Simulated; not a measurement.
# Rb2CoAgF6 (Fm-3m): G0W0 on DFT+U starts

Aim: G0W0 for Rb2CoAgF6 (Fm-3m) as the U on Ag d of the start is raised.

Method: G0W0 on a series of starts, plane waves, PAW.

This is a report of a sequence of runs, with most program output left out.

In doubt: one-shot GW on d or f shells is unsure, so the values of those runs are not to be relied on.

**1. The structure**

Symmetry: Fm-3m, No. 225, cubic system. Conventional cell: a = 8.604 Å, b = 8.604 Å, c = 8.604 Å, α = 90.00°, β = 90.00°, γ = 90.00°. Nearest to Rb lie 12 F at 3.05 Å. Nearest to Co lie 6 F at 1.90 Å. Nearest to Ag lie 6 F at 2.41 Å. F has 1 Co at 1.90 Å and 1 Ag at 2.41 Å and 4 Rb at 3.05 Å nearest. Farther neighbours and most contacts between anions are not listed.

The cell and positions are those that the Materials Project relaxed with its own functionals (PBE, PBE+U or r2SCAN), kept fixed.

**2. Start PBE**

G0W0 replaces the xc potential by the self-energy, built once from these orbitals. Only a window of levels is corrected, while the sums run over the empty bands that the input names. This step takes PAW set soft_1 files.

This step: G0W0 on PBE, plane waves, PAW; PAW set soft_1.

input.yaml reads:

```yaml
crystal:
  lattice:
    - [0.0, 4.3018226235, 4.3018226235]
    - [4.3018226235, 0.0, 4.3018226235]
    - [4.3018226235, 4.3018226235, 0.0]
  atoms:
    - { symbol: Rb, position: [0.25, 0.25, 0.25] }
    - { symbol: Rb, position: [0.75, 0.75, 0.75] }
    - { symbol: Co, position: [0.0, 0.0, 0.0] }
    - { symbol: Ag, position: [0.5, 0.5, 0.5] }
    - { symbol: F, position: [0.220346, 0.220346, 0.779654] }
    - { symbol: F, position: [0.220346, 0.779654, 0.779654] }
    - { symbol: F, position: [0.779654, 0.779654, 0.220346] }
    - { symbol: F, position: [0.220346, 0.779654, 0.220346] }
    - { symbol: F, position: [0.779654, 0.220346, 0.779654] }
    - { symbol: F, position: [0.779654, 0.220346, 0.220346] }
kpoints:
  mp_grid: { grid: [2, 2, 2] }
hamiltonian:
  xc: pbe
  pseudopotentials: { kind: paw, paw: { folder: soft_1 } }
scf:
  occupations: { method: fixed }
gw:
  n_empty_bands: 664
  ecut_chi: 150.0
  qp_bands: [v3, c3]
  qp_kpoints: band_edges
  screening: { model: contour_deformation }
```

Run with:

```bash
dft run input.yaml --threads 2 --pin off --max-ram 92160MiB --backend cuda --events-out ev --progress --plain --runs-dir out --devices 1 --max-vram 13GiB
```

The job ended after 17 s (1 × NVIDIA H100 80GB HBM3 (shared by 6 runs) with 2 threads of AMD EPYC 7R13 (Zen 3), shared host; peak memory 1.4 GiB).

Numbers from this step:

| Property | Result |
| --- | --- |
| bands summed | 712 |
| RPA ε∞ on this mesh (eigenvalues) | 4.058, 4.058, 4.058 |
| plane waves in the screening matrix | 645 |
| q-points in the mesh | 8 |
| G0W0 gap on the mesh | 2.577 eV |
| k of the valence top | 0, -0.5, -0.5 |
| k of the conduction bottom | 0, -0.5, -0.5 |
| starting gap on the mesh | 0.9391 eV |
| Z at the valence top | 0.5831 |
| Z at the conduction bottom | 0.6416 |
| least direct G0W0 gap on the computed points | 2.577 eV |

The gap on the mesh goes from 0.94 eV to 2.58 eV, a correction of +1.64 eV. The program marks an edge row as in doubt. Between the two edge states, bare exchange in place of the xc potential would open the gap by 17.24 eV, and correlation takes back 15.61 eV.

**3. Start PBE+U(Ag-d,6)**

A Hubbard term shifts the chosen shell in the start, and with it the screening and the orbitals.

This step: G0W0 on PBE+U, plane waves, PAW; PAW set soft_1.

Changes to input.yaml since step 2:

```diff
@@ -20,2 +20,5 @@
   xc: pbe
+  hubbard:
+    projectors: ortho-atomic
+    sites: [{ species: Ag, l: d, u_eff: 6.0 }]
   pseudopotentials: { kind: paw, paw: { folder: soft_1 } }
```

Elapsed: 17 s, on 1 × NVIDIA H100 80GB HBM3 (shared by 6 runs) with 2 threads; peak memory 1.5 GiB; 18 s of CPU time.

This step gave:

```yaml
bands_summed: 712
rpa_eps_infinity_on_this_mesh_eigenvalues: 2.924, 2.924, 2.924
plane_waves_in_the_screening_matrix: 645
q_points_in_the_mesh: 8
g0w0_gap_on_the_mesh: 3.421 eV
k_of_the_valence_top: 0, -0.5, -0.5
k_of_the_conduction_bottom: 0, -0.5, -0.5
starting_gap_on_the_mesh: 0.9800 eV
z_at_the_valence_top: 0.6506
z_at_the_conduction_bottom: 0.6999
least_direct_g0w0_gap_on_the_computed_points: 3.421 eV
```

Against the run with 2×2×2 mesh, 664 empty bands, screening to 150 eV, PAW set soft_1 files on PBE, the gap moves by +0.84 eV, while the start moved by +0.04 eV.

**4. Start PBE+U(Ag-d,8)**

Changes to input.yaml since step 3:

```diff
@@ -22,3 +22,3 @@
     projectors: ortho-atomic
-    sites: [{ species: Ag, l: d, u_eff: 6.0 }]
+    sites: [{ species: Ag, l: d, u_eff: 8.0 }]
   pseudopotentials: { kind: paw, paw: { folder: soft_1 } }
```

Run time: 16 s. Hardware: 1 × NVIDIA H100 80GB HBM3 (shared by 6 runs) with 2 threads; peak memory 1.5 GiB.

This step gave:

```
bands summed                                 : 712
RPA ε∞ on this mesh (eigenvalues)            : 2.820, 2.820, 2.820
plane waves in the screening matrix          : 645
G0W0 gap on the mesh                         : 3.554 eV
k of the valence top                         : 0, -0.5, -0.5
k of the conduction bottom                   : 0, -0.5, -0.5
starting gap on the mesh                     : 0.9846 eV
least direct G0W0 gap on the computed points : 3.554 eV
```

Against the run with 2×2×2 mesh, 664 empty bands, screening to 150 eV, PAW set soft_1 files on PBE+U(Ag-d,6), the gap moves by +0.13 eV.

**5. Start PBE+U(Ag-d,10)**

Changes to input.yaml since step 4:

```diff
@@ -22,3 +22,3 @@
     projectors: ortho-atomic
-    sites: [{ species: Ag, l: d, u_eff: 8.0 }]
+    sites: [{ species: Ag, l: d, u_eff: 10.0 }]
   pseudopotentials: { kind: paw, paw: { folder: soft_1 } }
```

Elapsed: 20 s, on 1 × NVIDIA H100 80GB HBM3 (shared by 6 runs) with 2 threads; peak memory 1.5 GiB.

This step gave:

| Quantity | Value |
| --- | --- |
| bands summed | 712 |
| RPA ε∞ on this mesh (eigenvalues) | 2.753, 2.753, 2.753 |
| plane waves in the screening matrix | 645 |
| G0W0 gap on the mesh | 3.640 eV |
| k of the valence top | 0, -0.5, -0.5 |
| k of the conduction bottom | 0, -0.5, -0.5 |
| starting gap on the mesh | 0.9879 eV |
| least direct G0W0 gap on the computed points | 3.640 eV |

Against the run with 2×2×2 mesh, 664 empty bands, screening to 150 eV, PAW set soft_1 files on PBE+U(Ag-d,8), the gap moves by +0.09 eV.

**6. The series**

All with 2×2×2 mesh, 664 empty bands, screening to 150 eV, PAW set soft_1 files. Times are wall times on 1 × NVIDIA H100 80GB HBM3 (shared by 6 runs) with 2 threads of AMD EPYC 7R13 (Zen 3), shared host, good to a factor of about two.

```
U on Ag d (eV)  starting gap (eV)  G0W0 gap (eV)  shift (eV)  mean RPA ε∞  time
             0               0.94           2.58       +1.64         4.06  17 s
             6               0.98           3.42       +2.44         2.92  17 s
             8               0.98           3.55       +2.57         2.82  16 s
            10               0.99           3.64       +2.65         2.75  20 s
```

**7. Results**

```json
{
  "PBE": "start 0.94 eV, G0W0 2.58 eV",
  "PBE+U(Ag-d,6)": "start 0.98 eV, G0W0 3.42 eV",
  "PBE+U(Ag-d,8)": "start 0.98 eV, G0W0 3.55 eV",
  "PBE+U(Ag-d,10)": "start 0.99 eV, G0W0 3.64 eV",
  "known limits": "not at the basis limit; no spin polarisation; d shell near the gap, gap tends to lie low; d states lean on the start; no spin-orbit coupling; coarse k mesh"
}
```

**Reading.** From 0 to 10 eV the starting gap changes by +0.05 eV and the G0W0 gap by +1.06 eV, while the mean ε∞ goes from 4.06 to 2.75. The correction stays positive over the whole series, so no start here reproduces itself. Bands and cutoff are finite, so the gap is not at the basis limit. The miss can reach some tenths of an eV and take either sign; the mesh is an error of its own. The 2×2×2 mesh is coarse for this cell (its supercell is 12 Å along the shortest edge). The RPA ε∞ on it, from the PBE start, is 4.06; such meshes misread the long-range screening, most where the gap is narrow. The runs have no spin polarisation. For a closed low-spin shell that is the natural state; where a d or f shell is open it is a constraint, and the gap is then not the crystal's own. A d shell, filled or nearly so, lies near the gap. One-shot GW converges very slowly in bands there, not always from below, and on a semilocal start the gap tends to come out low; starts rich in exact exchange can overshoot instead. With d states at the gap, one-shot GW leans hard on its start. The many-body steps are scalar-relativistic: spin-orbit coupling is not in them. The program marks a band-edge row as in doubt, so the gap is less sure than its digits.

[Paths, hosts, dates, memory and timing lines, banners, echoed tables and standing remarks are left out of the program output.]

[Logs are printed without paths, hosts, clocks, repeated set-up lines and the standing remarks that a program may print on its own settings, such as how far it seeks lower states.]

[Runs of the session that timed out or met a known fault of the program may be left out.]

[Cells called generated may have been cut or substituted from an entry of the Crystallography Open Database or the Materials Project.]

[Hosts, paths, dates, database ids (printed as entryN), source tags and the programs' standing remarks are cut or masked in the printed files.]
